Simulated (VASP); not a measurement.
# Germanium under hydrostatic expansion: the separation of the Γ and L conduction minima and the strain at which they cross

Germanium is a poor light emitter because its lowest conduction minimum lies at L, while the valence top lies at Γ. The minimum at Γ is only slightly higher, and expanding the crystal brings it down faster than the one at L. A designer of germanium light sources therefore wants to know how fast the separation changes with volume, how large it becomes under strong expansion, and where it passes through zero. The first attempt at the crossing below contains an error, which a check against the computed rows exposes and which is then corrected.

## A straight line for the separation

For small strain ε, each band edge is taken to shift linearly. The minimum at Γ has a hydrostatic potential D_Γ. A valley on an axis â has two potentials, Ξ_d and Ξ_u:

E(Γ) = E₀(Γ) + D_Γ Tr ε

E(L) = E₀(L) + Ξ_d Tr ε + Ξ_u â·ε·â

Under hydrostatic strain â·ε·â = Tr ε/3 for every valley, so the L valleys stay level with one another. With X = 100 ln(V/V₀), the strain in %, Tr ε = X/100. The separation Y = E(Γ) − E(L) is then

Y = a + bX, with b = (D_Γ − Ξ_d − Ξ_u/3)/100

Both minima are counted from the valence top, whose own shift cancels in the difference. The line assumes that the potentials do not change with volume.

| quantity | symbol | value | unit | origin |
| --- | --- | --- | --- | --- |
| withheld row, ln(V/V₀) in % | X^* | 5.827 | % | imposed in the run |
| bulk modulus, from the rows next to rest | B | 65.6 | GPa | computed [1] |
| direct gap at Γ | E_Γ^exp | 0.807 | eV | measured [2] |
| indirect gap | E_ind^exp | 0.66 | eV | measured [3] |
| cubic lattice constant of the unstrained cell, relaxed with PBEsol | a_0 | 5.6690 | Å | computed [4] |

[1] Computed: VASP 6.6.1, plane waves and PAW, PBEsol, atoms relaxed at each strain.

[2] Measured: "Electronic and optical properties of Si$_{x}$Ge$_{1-x-y}$Sn$_{y}$ alloys lattice-matched to Ge" (2021, arXiv:2109.02782); 300 K; photoreflectance; Ge reference; room temperature; average of 10 fitting runs of the PR spectrum.

[3] Measured: "Temperature-dependent photoluminescence in Ge: experiment and theory" (2020, arXiv:2003.00143); 295 K; photoluminescence lineshape fit; high-purity double-side polished wafer, mounted strain-free; Evaluated from Varshni curve hand-adjusted to match PL lineshapes; room-temperature value, model dependent.

[4] Computed: VASP 6.6.1, plane waves and PAW, PBEsol.

The band energies come from HSE06, a hybrid functional, without spin–orbit coupling, on cells relaxed with the semilocal functional PBEsol. The hybrid runs use a coarser k mesh than the relaxations, and the rows include no test on a denser one. Two further series, one with r2SCAN and one with TB-mBJ and spin–orbit coupling, were also calculated but are left out here, so neither the slope nor the effect of the coupling is compared between methods. Five rows around rest fix the line. The row at V/V₀ = 1.06 is withheld to test it.

Minima above the valence top at Γ; X = ln(V/V₀) in %, Y = E(Γ) − E(L); u = X less its mean, w = Y less its mean; the sums of the last two columns are S_xx and S_xy (computed: VASP 6.6.1, plane waves and PAW, HSE06, no spin-orbit coupling, on cells and atoms relaxed with PBEsol):

| V/V₀ | E(Γ) (eV) | E(L) (eV) | X (%) | Y (eV) | u | w | u² | u·w |
| --- | --- | --- | --- | --- | --- | --- | --- | --- |
| 0.970 | 1.1849 | 0.9427 | −3.046 | 0.2422 | −3.0236 | 0.20596 | 9.142 | −0.6227 |
| 0.985 | 1.0221 | 0.8851 | −1.511 | 0.1370 | −1.4886 | 0.10076 | 2.216 | −0.1500 |
| 1.000 | 0.8633 | 0.8291 | 0.000 | 0.0342 | 0.0224 | −0.00204 | 0.001 | 0.0000 |
| 1.015 | 0.7078 | 0.7745 | 1.489 | −0.0667 | 1.5114 | −0.10294 | 2.284 | −0.1556 |
| 1.030 | 0.5560 | 0.7215 | 2.956 | −0.1655 | 2.9784 | −0.20174 | 8.871 | −0.6009 |
| sum |  |  | −0.112 | 0.1812 |  |  | 22.514 | −1.5292 |
| mean |  |  | −0.0224 | 0.03624 |  |  |  |  |

Least squares gives the slope

b = S_xy/S_xx = (−1.5292 eV %)/(22.514 %²) = −0.06792 eV per %

and, from the means of X and Y, the separation at zero strain

a = Ȳ − bX̄ = 0.03624 − (−0.06792) × (−0.0224) = 0.03472 eV

At the withheld strain X\* = 5.827 % the line predicts

Y\* = a + bX\* = 0.03472 + (−0.06792) × 5.827 = −0.361 eV

The negative sign places Γ below L, so the gap there is direct.

## The crossing, first attempt

At rest, Γ lies 0.03472 eV above L. The gap becomes direct once the Γ minimum has come down by that amount. Its rate of descent follows from the rows at rest and at 2.956 %:

X_c = −0.03472/[(0.5560 − 0.8633)/2.956] = 0.334 %

## A check against the rows

The separation is 0.0342 eV at rest and −0.0667 eV at 1.489 %. Linear interpolation between these two rows puts its zero at

1.489 × 0.0342/(0.0342 + 0.0667) = 0.505 %

The first attempt misses this by a third, although the rows lie close to a straight line. Something other than scatter is at fault.

The slope in the first attempt is that of the Γ gap alone, about −0.10 eV per %. Using it holds the L gap at its unstrained value. But the L gap also shrinks, from 0.8291 eV at rest to 0.7745 eV at 1.489 %, so Γ has to descend further to catch it. Each gap also contains the motion of the valence top, and only their difference is free of it. The condition for the crossing is Y = 0, with the slope of the separation:

X_c = −a/b = −0.03472/(−0.06792) = 0.511 %

## The crossing with the measured separation

The intercept is a small difference of two gaps, and any error in it shifts the crossing directly. A slightly wrong lattice constant changes the intercept but hardly the slope, as the nearly straight rows show. That the functional, too, affects the slope less is an assumption, which rows from HSE06 alone cannot test. The measured direct gap (photoreflectance, 300 K) and indirect gap (photoluminescence, 295 K) give

aᵉˣᵖ = 0.807 − 0.66 = 0.147 eV

With the computed slope, the crossing moves to

X_cᵉˣᵖ = −aᵉˣᵖ/b = −0.147/(−0.06792) = 2.16 %

In linear elasticity the corresponding pressure is

P_c = −B X_cᵉˣᵖ/100 = −65.6 × 2.16/100 = −1.4 GPa

The negative pressure is a tension equal in all directions, which a pressure cell cannot supply. The crystal softens as it expands, but at this strain the computed pressures still follow the linear rule to within a few per cent. That supports the linear rule, not the value of B, which belongs to the PBEsol crystal. This crystal is softer than real germanium, so −1.4 GPa understates the tension needed for the same strain.

| quantity | model | reference value | unit | model less reference |
| --- | --- | --- | --- | --- |
| E(Γ) − E(L) at the withheld row | −0.361 | −0.358 (a) | eV | −0.0030 |
| crossing, against linear interpolation between the two computed rows that bracket it (both are among the fitted rows, so this checks the line only) | 0.511 | 0.505 (b) | % | +0.0060 |
| separation at zero strain, computed against measured | 0.03472 | 0.147 (c) | eV | −0.112 |
| lattice constant of the unstrained cell, against measurement (context: the zero of strain) | 5.6690 | 5.6578 (d) | Å | +0.011 (+0.2 %) |

(a) Full calculation: VASP 6.6.1, plane waves and PAW, HSE06, no spin-orbit coupling, on cells and atoms relaxed with PBEsol.

(b) Full calculation: VASP 6.6.1, plane waves and PAW, HSE06, no spin-orbit coupling, on cells and atoms relaxed with PBEsol; rows at 0.00 and 1.49 % with separations 0.0342 and −0.0667 eV.

(c) Difference of the two measured gaps in the data table.

(d) Measured: "Tuning superconductivity in nanosecond laser annealed boron doped $Si_{1-x}Ge_{x}$ epilayers" (2024, arXiv:2404.02748); pure germanium; literature experimental value used as input to Vegard's law.

## How far the line and its inputs can be trusted

The withheld row lies about twice as far out as the last fitted one, yet the line misses it by only 3 meV, on the low side. The fitted rows show why: the separation falls by about 0.069 eV per % in the first interval and 0.067 in the last. This slight upward bend makes a straight line run too low far out. It also lifts the fitted line a little above the row at rest, which accounts for the small difference between the two values of the crossing. Both references are HSE06 results, so they test linearity and not the functional.

The separation at rest is another matter: the computed value is 0.112 eV below the measured one. Part of this comes from the cell. The PBEsol lattice constant is 0.2 % too large, which is about 0.6 % in volume. With the computed slope, that lowers the separation by roughly 0.04 eV, about a third of the miss.

Missing spin–orbit coupling is not a likely cause of the rest, since its main effect is to raise the valence top, which cancels. This is an argument from the band structure; the rows here, all without the coupling, do not test it. The measured indirect gap depends on the model used to fit the luminescence, but a doubt of 0.01 or 0.02 eV would not close the difference. The calculation also leaves out the lattice vibrations, which shift both gaps at room temperature. An error of HSE06 in the position of Γ relative to L may contribute, and so may the coarse k mesh of the hybrid runs. The calculations here do not separate these causes, so the rest of the miss remains unassigned.

The crossing at 0.511 % is therefore a property of the computed crystal. For real germanium the better estimate is about 2.2 % in volume, or 0.7 % in length. A doubt of 0.02 eV in the measured separation moves the volume strain by 0.3 %, and a slope wrong by a tenth moves it by 0.2 %. These figures show how sensitive the estimate is; they are not error limits. The slope rests on HSE06 alone, and no measurement of the slope or of the crossing is used here as a test.

Nor does the crossing mark the onset of efficient emission. The L valleys are several and heavy, and at room temperature they still hold most of the electrons there. Placing Γ four thermal energies lower, about 0.1 eV, takes roughly another 1.5 % of volume. Biaxial tension, the usual practical route, also splits the valence top, so the gaps themselves then need a separate treatment.

## The next calculation

The next step would be to repeat the HSE06 row at rest on denser k meshes until the separation settles. After that, a GW quasiparticle calculation with spin–orbit coupling, at the measured lattice constant, could examine what is left of the miss. The smaller cell would raise the separation at rest. If HSE06 itself places Γ too low relative to L, the quasiparticle correction should raise it further. Either change would move the computed crossing towards larger expansion. Spin–orbit coupling should reduce both gaps but leave their difference nearly unchanged, which a pair of runs with and without it would test.

Wall times in the study that this comes from, which may hold more runs than are used here (VASP, Ge, 2 atoms, cutoff 470 eV), on shared hosts:

| run | level | k-mesh | hardware | runs | wall time |
| --- | --- | --- | --- | --- | --- |
| cell relaxation | PBEsol | 9×9×9 | 16 MPI ranks of AMD EPYC 7R43 (Zen 3) | 1 | 9.4 s |
| relaxation of atoms | PBEsol | 9×9×9 | 4 MPI ranks of AMD EPYC 7R43 (Zen 3) | 8 | 8.4 to 11 s each |
| SCF and bands | r2SCAN | 7×7×7 | 4 MPI ranks of AMD EPYC 7R43 (Zen 3) | 9 | 41 to 57 s each |
| SCF | PBEsol | 5×5×5 | 4 MPI ranks of AMD EPYC 7R43 (Zen 3) | 9 | 3.6 to 5.4 s each |
| SCF and bands | HSE06 | 5×5×5 | 4 MPI ranks of AMD EPYC 7R43 (Zen 3) | 9 | 18 to 20 min each |
